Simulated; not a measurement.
## CaMn2P2: parallel and opposed starts

Wanted: the moments of CaMn2P2 and the energy of each order that was tried.

Calculated with an electronic-structure code; PBEsol; plane-wave spin-polarised DFT, collinear, default PAW files, self-consistent single point.

### 1. Set-up

The structure is trigonal, space group P-3m1 (No. 164). Conventional cell: a = 3.795 Å, b = 3.795 Å, c = 6.782 Å, α = 90.00°, β = 90.00°, γ = 120.00°. Ca has 6 P at 2.91 Å nearest. Mn has 4 P at 2.27 to 2.30 Å nearest. Nearest to P lie 4 Mn at 2.27 to 2.30 Å and 3 Ca at 2.91 Å. Farther neighbours are not listed.

### 2. Start 1: ferro ++

A self-consistent run from these starting moments shows which magnetic state they lead to.

All moments start parallel, the simplest order.

The input, input.yaml:

```yaml
crystal:
  lattice:
    - [3.7945547274, 0.0, 0.0]
    - [-1.8972773637, 3.28618079, 0.0]
    - [0.0, 0.0, 6.781744]
  atoms:
    - { symbol: Ca, position: [0.0, 0.0, 0.0] }
    - { symbol: Mn, position: [0.33333333, 0.66666667, 0.61665], spin: 3.5 }
    - { symbol: Mn, position: [0.66666667, 0.33333333, 0.38335], spin: 3.5 }
    - { symbol: P, position: [0.66666667, 0.33333333, 0.718005] }
    - { symbol: P, position: [0.33333333, 0.66666667, 0.281995] }
magnetization:
  spin_polarized: true
kpoints:
  mp_grid: { grid: [10, 10, 6] }
hamiltonian:
  xc: pbesol
scf:
  occupations: { method: fermi_dirac, width: 0.15 }
  lower_state_search: "off"
checkpoint:
  write: ground.run
  compress: false
  write_wavefunctions: false
  write_every: 100000
```

Run with:

```sh
$ dft run input.yaml --threads 8 --pin off --max-ram 15360MiB --backend cpu --events-out ev --progress --plain --runs-dir out
```

Numbers of over 12 decimals in the logs are rounded to 6 here.

The program printed:

```text
band count auto-derived: 36 (N_el = 50.0; filled up to band 25; 35 by the electrons, moments and atoms)
Engine: dft, aarch64-unknown-linux-gnu
Pseudopotentials: kind: paw
Pseudopotential: Ca, paw, valence charge 10, recommended cutoff 420 eV (normal), Ca.paw
Pseudopotential: Mn, paw, valence charge 15, recommended cutoff 420 eV (normal), Mn.paw
Pseudopotential: P, paw, valence charge 5, recommended cutoff 420 eV (normal), P.paw
Functional definition: PBEsol
  exchange = pbesol_x
  correlation = pbesol_c
Crystal: 5 atoms, lattice volume = 84.566 Å³
Basis set: ecut = 420 eV, 1643 PW (Γ)
Bands: 36, of which v1, the nominal top of the filled ones, is band 25 counted from 1 (24 counted from 0)
Symmetry: 12 space group operations
Space group: P-3m1 (ITA 164), of the structure as read, at distance tolerance 4.4e-5 Å
Magnetic group: BNS 164.85 (UNI 1315), of the structure as read, at distance tolerance 4.4e-5 Å
k-points: 72 of 600
Non-local potential: Ca, projectors of the file, l = 0: 3, l = 1: 2, l = 2: 2
Non-local potential: Mn, projectors of the file, l = 0: 3, l = 1: 2, l = 2: 3, l = 3: 1
Non-local potential: P, projectors of the file, l = 0: 2, l = 1: 2, l = 2: 2
PAW form: soft (Blöchl's): semilocal exchange-correlation on the pseudo side does not see the compensation charge
PAW frozen core: Ca, regenerated for the run's functional, and the local potential with it (the file was generated under x = pbe(κ = 0.804, μ = 0.219515), c = pbe(β = 0.066725))
PAW frozen core: Mn, regenerated for the run's functional, and the local potential with it (the file was generated under x = pbe(κ = 0.804, μ = 0.219515), c = pbe(β = 0.066725))
PAW frozen core: P, regenerated for the run's functional, and the local potential with it (the file was generated under x = pbe(κ = 0.804, μ = 0.219515), c = pbe(β = 0.066725))
PAW one-centre angular grid: Ca, 110 points (default); XC on 64 Gauss nodes
PAW one-centre angular grid: Mn, 590 points (default); XC on 64 Gauss nodes
PAW one-centre angular grid: P, 110 points (default); XC on 64 Gauss nodes
Initial density: superposition of atomic densities (chi_scale 0.1, normalization cell, long waves kept (reshape's long-wave potential 0.13 eV rms))
Starting moments: Σ|m| = 7 μB on 2 of 5 sites
Initial wavefunctions: pseudopotential atomic-orbital guess
Functional: x = pbesol(κ = 0.804, μ = 0.123457), c = pbesol(β = 0.046)
SCF iter   1: F=—  HF=-11015.184821 eV  |F-HF|=—  |Δ(HF+E_count)|=         —  Δρ=4.74e-2 (↑4.74e-2 ↓3.60e-2)  dr2=3.07e0  dr2_m=1.03e0  M=5.111 μB ∫|m|=5.714 μB  β_m=0.30  ethr=3.10e-3  ⟨swp⟩=9.8  Hψ=27661  notcnv=0
preconditioner: auto → Kerker (q_TF=auto, 2.500 Å⁻¹)  [metal: Δε(μ)=0.002 eV  Ē_g=6.734 eV  σ=0.150 eV  W_gap=0.00  n_scr=22 (ndim 8)  ℏωp=20.6 eV  f_vac=0.000  D(μ)=4.04/eV (n_scr^D=36)]
spin=Collinear: Kerker preconditioning applied to the charge; magnetization (m = ρ↑ − ρ↓) channel mixes plain (no charge-response kernel on spin).
SCF iter   2: F=—  HF=-11014.874385 eV  |F-HF|=—  |Δ(HF+E_count)|=   3.10e-1  Δρ=4.09e-2 (↑3.60e-2 ↓4.09e-2)  dr2=1.28e0  dr2_m=9.89e-1  M=5.073 μB ∫|m|=5.705 μB  β_m=0.30  ethr=3.10e-3  ⟨swp⟩=2.5  Hψ=7673  notcnv=0
Mixer restart at iter 2: flushing history
spin-set hold released at iteration 2 (the charge has settled, or the pull on large starting moments outlasts its swing): the magnetisation degrees of freedom join the quasi-Newton model from the next iteration; the mixer history was flushed
SCF iter   3: F=—  HF=-11014.854889 eV  |F-HF|=—  |Δ(HF+E_count)|=   1.95e-2  Δρ=3.40e-2 (↑3.17e-2 ↓3.40e-2)  dr2=7.46e-1  dr2_m=7.46e-1  M=4.864 μB ∫|m|=5.497 μB  β_m=0.44  ethr=2.55e-3  ⟨swp⟩=2.1  Hψ=6421  notcnv=0
SCF iter   4: F=—  HF=-11014.938356 eV  |F-HF|=—  |Δ(HF+E_count)|=   8.35e-2  Δρ=1.76e-2 (↑8.51e-3 ↓1.76e-2)  dr2=1.48e-1  dr2_m=1.23e-1  M=4.231 μB ∫|m|=4.833 μB  β_m=0.62  ethr=1.49e-3  ⟨swp⟩=3.9  Hψ=9782  notcnv=0  defer=5
SCF iter   5: F=—  HF=-11014.982733 eV  |F-HF|=—  |Δ(HF+E_count)|=   4.44e-2  Δρ=1.41e-2 (↑1.41e-2 ↓3.99e-3)  dr2=2.49e-1  dr2_m=2.37e-2  M=3.852 μB ∫|m|=4.371 μB  β_m=0.54  ethr=2.95e-4  ⟨swp⟩=2.6  Hψ=10486  notcnv=0  defer=68
SCF iter   6: F=—  HF=-11014.962156 eV  |F-HF|=—  |Δ(HF+E_count)|=   2.06e-2  Δρ=2.52e-3 (↑2.37e-3 ↓2.52e-3)  dr2=2.82e-3  dr2_m=3.08e-3  M=3.767 μB ∫|m|=4.270 μB  β_m=0.77  ethr=2.95e-4  ⟨swp⟩=2.1  Hψ=7827  notcnv=0  defer=68
SCF iter   7: F=—  HF=-11014.965605 eV  |F-HF|=—  |Δ(HF+E_count)|=   3.45e-3  Δρ=1.28e-3 (↑1.28e-3 ↓6.13e-4)  dr2=2.29e-3  dr2_m=2.32e-4  M=3.691 μB ∫|m|=4.157 μB  β_m=0.89  ethr=5.65e-6  ⟨swp⟩=2.0  Hψ=7721  notcnv=0  defer=68
SCF iter   8: F=—  HF=-11014.965565 eV  |F-HF|=—  |Δ(HF+E_count)|=   3.94e-5  Δρ=3.83e-4 (↑2.66e-4 ↓3.83e-4)  dr2=3.80e-4  dr2_m=8.15e-6  M=3.671 μB ∫|m|=4.133 μB  β_m=0.94  ethr=4.59e-6  ⟨swp⟩=2.0  Hψ=6404  notcnv=0  defer=68
SCF iter   9: F=—  HF=-11014.965546 eV  |F-HF|=—  |Δ(HF+E_count)|=   1.88e-5  Δρ=9.15e-5 (↑9.15e-5 ↓8.14e-5)  dr2=3.32e-5  dr2_m=2.43e-7  M=3.663 μB ∫|m|=4.125 μB  β_m=0.95  ethr=7.59e-7  ⟨swp⟩=2.0  Hψ=6013  notcnv=0  defer=68
SCF iter  10: F=—  HF=-11014.965547 eV  |F-HF|=—  |Δ(HF+E_count)|=   1.12e-6  Δρ=5.00e-5 (↑4.79e-5 ↓5.00e-5)  dr2=7.64e-6  dr2_m=2.66e-8  M=3.662 μB ∫|m|=4.124 μB  β_m=0.98  ethr=6.65e-8  ⟨swp⟩=2.2  Hψ=6845  notcnv=0  defer=53
SCF iter  11: F=—  HF=-11014.965547 eV  |F-HF|=—  |Δ(HF+E_count)|=   6.85e-7  Δρ=1.31e-5 (↑1.31e-5 ↓9.11e-6)  dr2=3.04e-7  dr2_m=1.74e-8  M=3.663 μB ∫|m|=4.124 μB  β_m=0.93  ethr=1.53e-8  ⟨swp⟩=2.0  Hψ=5821  notcnv=0  defer=53
SCF iter  12: F=—  HF=-11014.965547 eV  |F-HF|=—  |Δ(HF+E_count)|=   3.44e-8  Δρ=7.68e-6 (↑7.68e-6 ↓7.50e-6)  dr2=3.05e-7  dr2_m=2.09e-10  M=3.663 μB ∫|m|=4.124 μB  β_m=0.93  ethr=2.00e-10  ⟨swp⟩=3.0  Hψ=12938  notcnv=0
SCF iter  13: F=-11014.965547 eV  HF=-11014.965547 eV  |F-HF|=8.47e-8  |Δ(HF+E_count)|=   1.60e-8  Δρ=4.71e-6 (↑4.71e-6 ↓4.18e-6)  dr2=8.79e-8  dr2_m=8.37e-11  M=3.663 μB ∫|m|=4.124 μB  ethr=2.00e-10  ⟨swp⟩=1.0  Hψ=10992  notcnv=0
SCF 1 converged in 13 iterations: F = -11014.965547 eV  dr2 = 8.79e-8
  greatest PAW one-centre occupation: 1.001 electrons in one spin orbital (limit 2), on the Mn atom at site 2 (counted from 0), in its partial waves of l = 1
SCF converged after 13 iterations
Magnetization: 3.6627 μB (26.8314 up, 23.1686 down)
Absolute magnetization: 4.1263 μB (∫|ρ↑−ρ↓|, with the PAW one-centre terms)
Spin contamination: 0.1216 ħ² per cell (⟨S²⟩ above its minimum at these occupations)
Per-site moments (μB) at R_I (Å): [(-0.00310113, 1.199580), (1.754864, 0.936187122057), (1.754864, 0.936187), (-0.070669, 0.936187), (-0.070669, 0.936187122057)]
Free energy (F): -11014.965547 eV
Harris-Foulkes:  -11014.965547 eV  (|F-HF|=8.47e-8)
Internal energy: -11014.693098 eV  (E = F + TS)
E sigma→0 (E₀):  -11014.829322 eV
Entropy (-TS):   -0.272449 eV (-54.490 meV/atom)
Fermi energy:    10.932124 eV
--- Per-component energies (eV) ---
  E_band       = -648.370594
  E_kinetic    = 1038.246386
  E_local      = -6185.990102  (includes V_loc(G=0)·N_el)
  E_nonlocal   = 617.195199
  E_hartree    = 2572.573664
  E_xc         = -487.448171
  E_vxc        = -587.028317  (∫ρ·V_xc dr)
  E_paw        = -4485.784366  (= ΣΔE_a)
  E_vpaw       = -675.913785  (= ΣTr[D̂ρ^β])
  E_aug_tail   = -0.000020  (compensation charges beyond the density's cutoff)
  E_ewald      = -4084.035975
  E_core_change = 0.550287  (= ΣΔE_core)
  E_smearing   = -0.272449  (= −TS)
  E_closure    = 0.000000  (closes the sum)
  Σ components = -11014.965547   (vs F -11014.965547, Δ=0.00e0)
```

Run time: 5.3 s. Hardware: 8 threads of Arm Neoverse V1, shared host; peak memory 0.65 GiB; 31 s of CPU time.

The column dr2 measures how far the density is from self-consistency, as an energy; F and HF (Harris–Foulkes) agree once it is small.

Site moment by atom:

| atom | site moment (μB) |
| --- | --- |
| Ca1 | 0.00 |
| Mn2 | 1.75 |
| Mn3 | 1.75 |
| P4 | -0.07 |
| P5 | -0.07 |

The run ends ferromagnetic, with moments up to 1.75 μB.

### 3. Start 2: antiferro +−

Opposed moments come next; the k mesh has the same density, so that energies compare.

Edit input.yaml of step 2 so:

```diff
@@ -8,3 +8,3 @@
     - { symbol: Mn, position: [0.33333333, 0.66666667, 0.61665], spin: 3.5 }
-    - { symbol: Mn, position: [0.66666667, 0.33333333, 0.38335], spin: 3.5 }
+    - { symbol: Mn, position: [0.66666667, 0.33333333, 0.38335], spin: -3.5 }
     - { symbol: P, position: [0.66666667, 0.33333333, 0.718005] }
```

The program printed:

```text
[...]
Crystal: 5 atoms, lattice volume = 84.566 Å³
Basis set: ecut = 420 eV, 1643 PW (Γ)
Bands: 36, of which v1, the nominal top of the filled ones, is band 25 counted from 1 (24 counted from 0)
Symmetry: 6 space group operations
[...]
k-points: 72 of 600 (time reversal used)
[...]
Starting moments: Σ|m| = 7 μB on 2 of 5 sites
Starting magnetic order: antiferromagnet; an inversion exchanges its spin sublattices: spin-degenerate at every k-point
[...]
SCF iter   1: F=—  HF=-11015.496718 eV  |F-HF|=—  |Δ(HF+E_count)|=         —  Δρ=3.06e-2 (↑3.06e-2 ↓3.06e-2)  dr2=2.99e0  dr2_m=3.89e-1  M=0.000 μB ∫|m|=6.233 μB  β_m=0.30  ethr=3.10e-3  ⟨swp⟩=9.5  Hψ=28541  notcnv=0
[...]
SCF iter  15: F=-11014.967655 eV  HF=-11014.967655 eV  |F-HF|=2.29e-10  |Δ(HF+E_count)|=   4.15e-9  Δρ=6.11e-7 (↑6.11e-7 ↓3.76e-7)  dr2=5.65e-10  dr2_m=7.96e-11  M=-0.000 μB ∫|m|=5.116 μB  ethr=1.48e-10  ⟨swp⟩=1.0  Hψ=11209  notcnv=0
SCF 1 converged in 15 iterations: F = -11014.967655 eV  dr2 = 5.65e-10
[...]
SCF converged after 15 iterations
an eigenvalue changed by more than its tolerance at an iteration that met the thresholds in force, so the SCF went on 1 time: the last check found none over its tolerance
Magnetization: -0.0000 μB (25.0000 up, 25.0000 down)
Absolute magnetization: 5.1176 μB (∫|ρ↑−ρ↓|, with the PAW one-centre terms)
[...]
Per-site moments (μB) at R_I (Å): [(1.1506655362959349e-7, 1.199580), (2.163998, 0.936187122057), (-2.164017, 0.936187), (-0.024368, 0.936187), (0.024369, 0.936187122057)]
Free energy (F): -11014.967655 eV
[...]
Internal energy: -11014.678352 eV  (E = F + TS)
E sigma→0 (E₀):  -11014.823004 eV
Entropy (-TS):   -0.289303 eV (-57.861 meV/atom)
Fermi energy:    10.962575 eV
[...]
```

It took 8.4 s on 8 threads; peak memory 0.65 GiB; 64 s of CPU time.

Site moment by atom:

| atom | site moment (μB) |
| --- | --- |
| Ca1 | 0.00 |
| Mn2 | 2.16 |
| Mn3 | -2.16 |
| P4 | -0.02 |
| P5 | 0.02 |

The run ends antiferromagnetic, with moments up to 2.16 μB, 0.422 meV an atom below the first run in free energy.

### 4. Order 3, typed as antiferro q=(0,0,1/2) +−+−

Wavevectors q are in fractions of the reciprocal vectors of the first cell as typed.

The cell is doubled to 10 atoms to hold this order.

input.yaml, the sections that differ from step 3:

```yaml
crystal:
  lattice:
    - [3.7945547274, 0.0, 0.0]
    - [-1.8972773637, 3.28618079, 0.0]
    - [0.0, 0.0, 13.563488]
  atoms:
    - { symbol: Ca, position: [0.0, 0.0, 0.0] }
    - { symbol: Ca, position: [0.0, 0.0, 0.5] }
    - { symbol: Mn, position: [0.33333333, 0.66666667, 0.308325], spin: 3.5 }
    - { symbol: Mn, position: [0.33333333, 0.66666667, 0.808325], spin: -3.5 }
    - { symbol: Mn, position: [0.66666667, 0.33333333, 0.191675], spin: 3.5 }
    - { symbol: Mn, position: [0.66666667, 0.33333333, 0.691675], spin: -3.5 }
    - { symbol: P, position: [0.66666667, 0.33333333, 0.3590025] }
    - { symbol: P, position: [0.66666667, 0.33333333, 0.8590025] }
    - { symbol: P, position: [0.33333333, 0.66666667, 0.1409975] }
    - { symbol: P, position: [0.33333333, 0.66666667, 0.6409975] }
kpoints:
  mp_grid: { grid: [10, 10, 3] }
# magnetization, hamiltonian, scf, checkpoint: as in step 3
```

The program printed:

```text
[...]
Crystal: 10 atoms, lattice volume = 169.131 Å³
Basis set: ecut = 420 eV, 3321 PW (Γ)
Bands: 70, of which v1, the nominal top of the filled ones, is band 50 counted from 1 (49 counted from 0)
Symmetry: 12 space group operations
[...]
k-points: 36 of 300
[...]
Starting moments: Σ|m| = 14 μB on 4 of 10 sites
[...]
Free energy (F): -22029.981899 eV
[...]
Internal energy: -22029.461835 eV  (E = F + TS)
E sigma→0 (E₀):  -22029.721867 eV
Entropy (-TS):   -0.520063 eV (-52.006 meV/atom)
Fermi energy:    10.935504 eV
[...]
[key lines of the parts left out:]
SCF converged after 14 iterations
Magnetization: 0.0000 μB (50.0000 up, 50.0000 down)
```

The job ended after 5.6 s (8 threads; peak memory 1.2 GiB; 39 s of CPU time).

Site moment by atom:

```
atom  site moment (μB)
 Ca1              0.00
 Ca2              0.00
 Mn3              1.81
 Mn4             -1.81
 Mn5              1.81
 Mn6             -1.81
  P7             -0.07
  P8              0.07
  P9             -0.07
 P10              0.07
```

The run ends antiferromagnetic, with moments up to 1.81 μB, 5.08 meV an atom below the first run in free energy.

### 5. Run 4 (antiferro q=(0,1/2,0) +−+−)

The density is converged from the given moments; the state reached depends on that start.

The cell is doubled to 10 atoms to hold this order.

This run holds the same structure in another cell (b 3.795 → 7.589 Å, c 13.563 → 6.782 Å).

input.yaml, the sections that differ from step 4:

```yaml
crystal:
  lattice:
    - [3.7945547274, 0.0, 0.0]
    - [-3.7945547274, 6.57236158, 0.0]
    - [0.0, 0.0, 6.781744]
  atoms:
    - { symbol: Ca, position: [0.0, 0.0, 0.0] }
    - { symbol: Ca, position: [0.0, 0.5, 0.0] }
    - { symbol: Mn, position: [0.33333333, 0.333333335, 0.61665], spin: 3.5 }
    - { symbol: Mn, position: [0.33333333, 0.833333335, 0.61665], spin: -3.5 }
    - { symbol: Mn, position: [0.66666667, 0.166666665, 0.38335], spin: 3.5 }
    - { symbol: Mn, position: [0.66666667, 0.666666665, 0.38335], spin: -3.5 }
    - { symbol: P, position: [0.66666667, 0.166666665, 0.718005] }
    - { symbol: P, position: [0.66666667, 0.666666665, 0.718005] }
    - { symbol: P, position: [0.33333333, 0.333333335, 0.281995] }
    - { symbol: P, position: [0.33333333, 0.833333335, 0.281995] }
kpoints:
  mp_grid: { grid: [10, 5, 6] }
# magnetization, hamiltonian, scf, checkpoint: as in step 4
```

The program printed:

```text
[...]
Crystal: 10 atoms, lattice volume = 169.131 Å³
Basis set: ecut = 420 eV, 3291 PW (Γ)
Bands: 70, of which v1, the nominal top of the filled ones, is band 50 counted from 1 (49 counted from 0)
Symmetry: 4 space group operations
[...]
k-points: 96 of 300
[...]
Starting moments: Σ|m| = 14 μB on 4 of 10 sites
[...]
Free energy (F): -22029.814543 eV
[...]
Internal energy: -22029.181257 eV  (E = F + TS)
E sigma→0 (E₀):  -22029.497900 eV
Entropy (-TS):   -0.633286 eV (-63.329 meV/atom)
Fermi energy:    10.906746 eV
[...]
[key lines of the parts left out:]
SCF converged after 14 iterations
Magnetization: 0.0000 μB (50.0000 up, 50.0000 down)
```

The job ended after 17 s (8 threads; peak memory 1.7 GiB; 2.1 min of CPU time).

The run ends antiferromagnetic, with moments up to 1.81 μB, 11.7 meV an atom above the first run in free energy.

(Continued in part 2 of 2.)

[Logs and program files are shortened in this print: banners, set-up blocks, solver, clock and traceback lines can be left out without a mark of their own.]

[Logs are printed without paths, hosts, clocks, repeated set-up lines and the standing remarks that a program may print on its own settings, such as how far it seeks lower states.]

[Hosts, paths, dates, database ids (printed as entryN), source tags and the programs' standing remarks are cut or masked in the printed files.]

[Where a cell is said to come from a database of computed structures, the database is the Materials Project.]
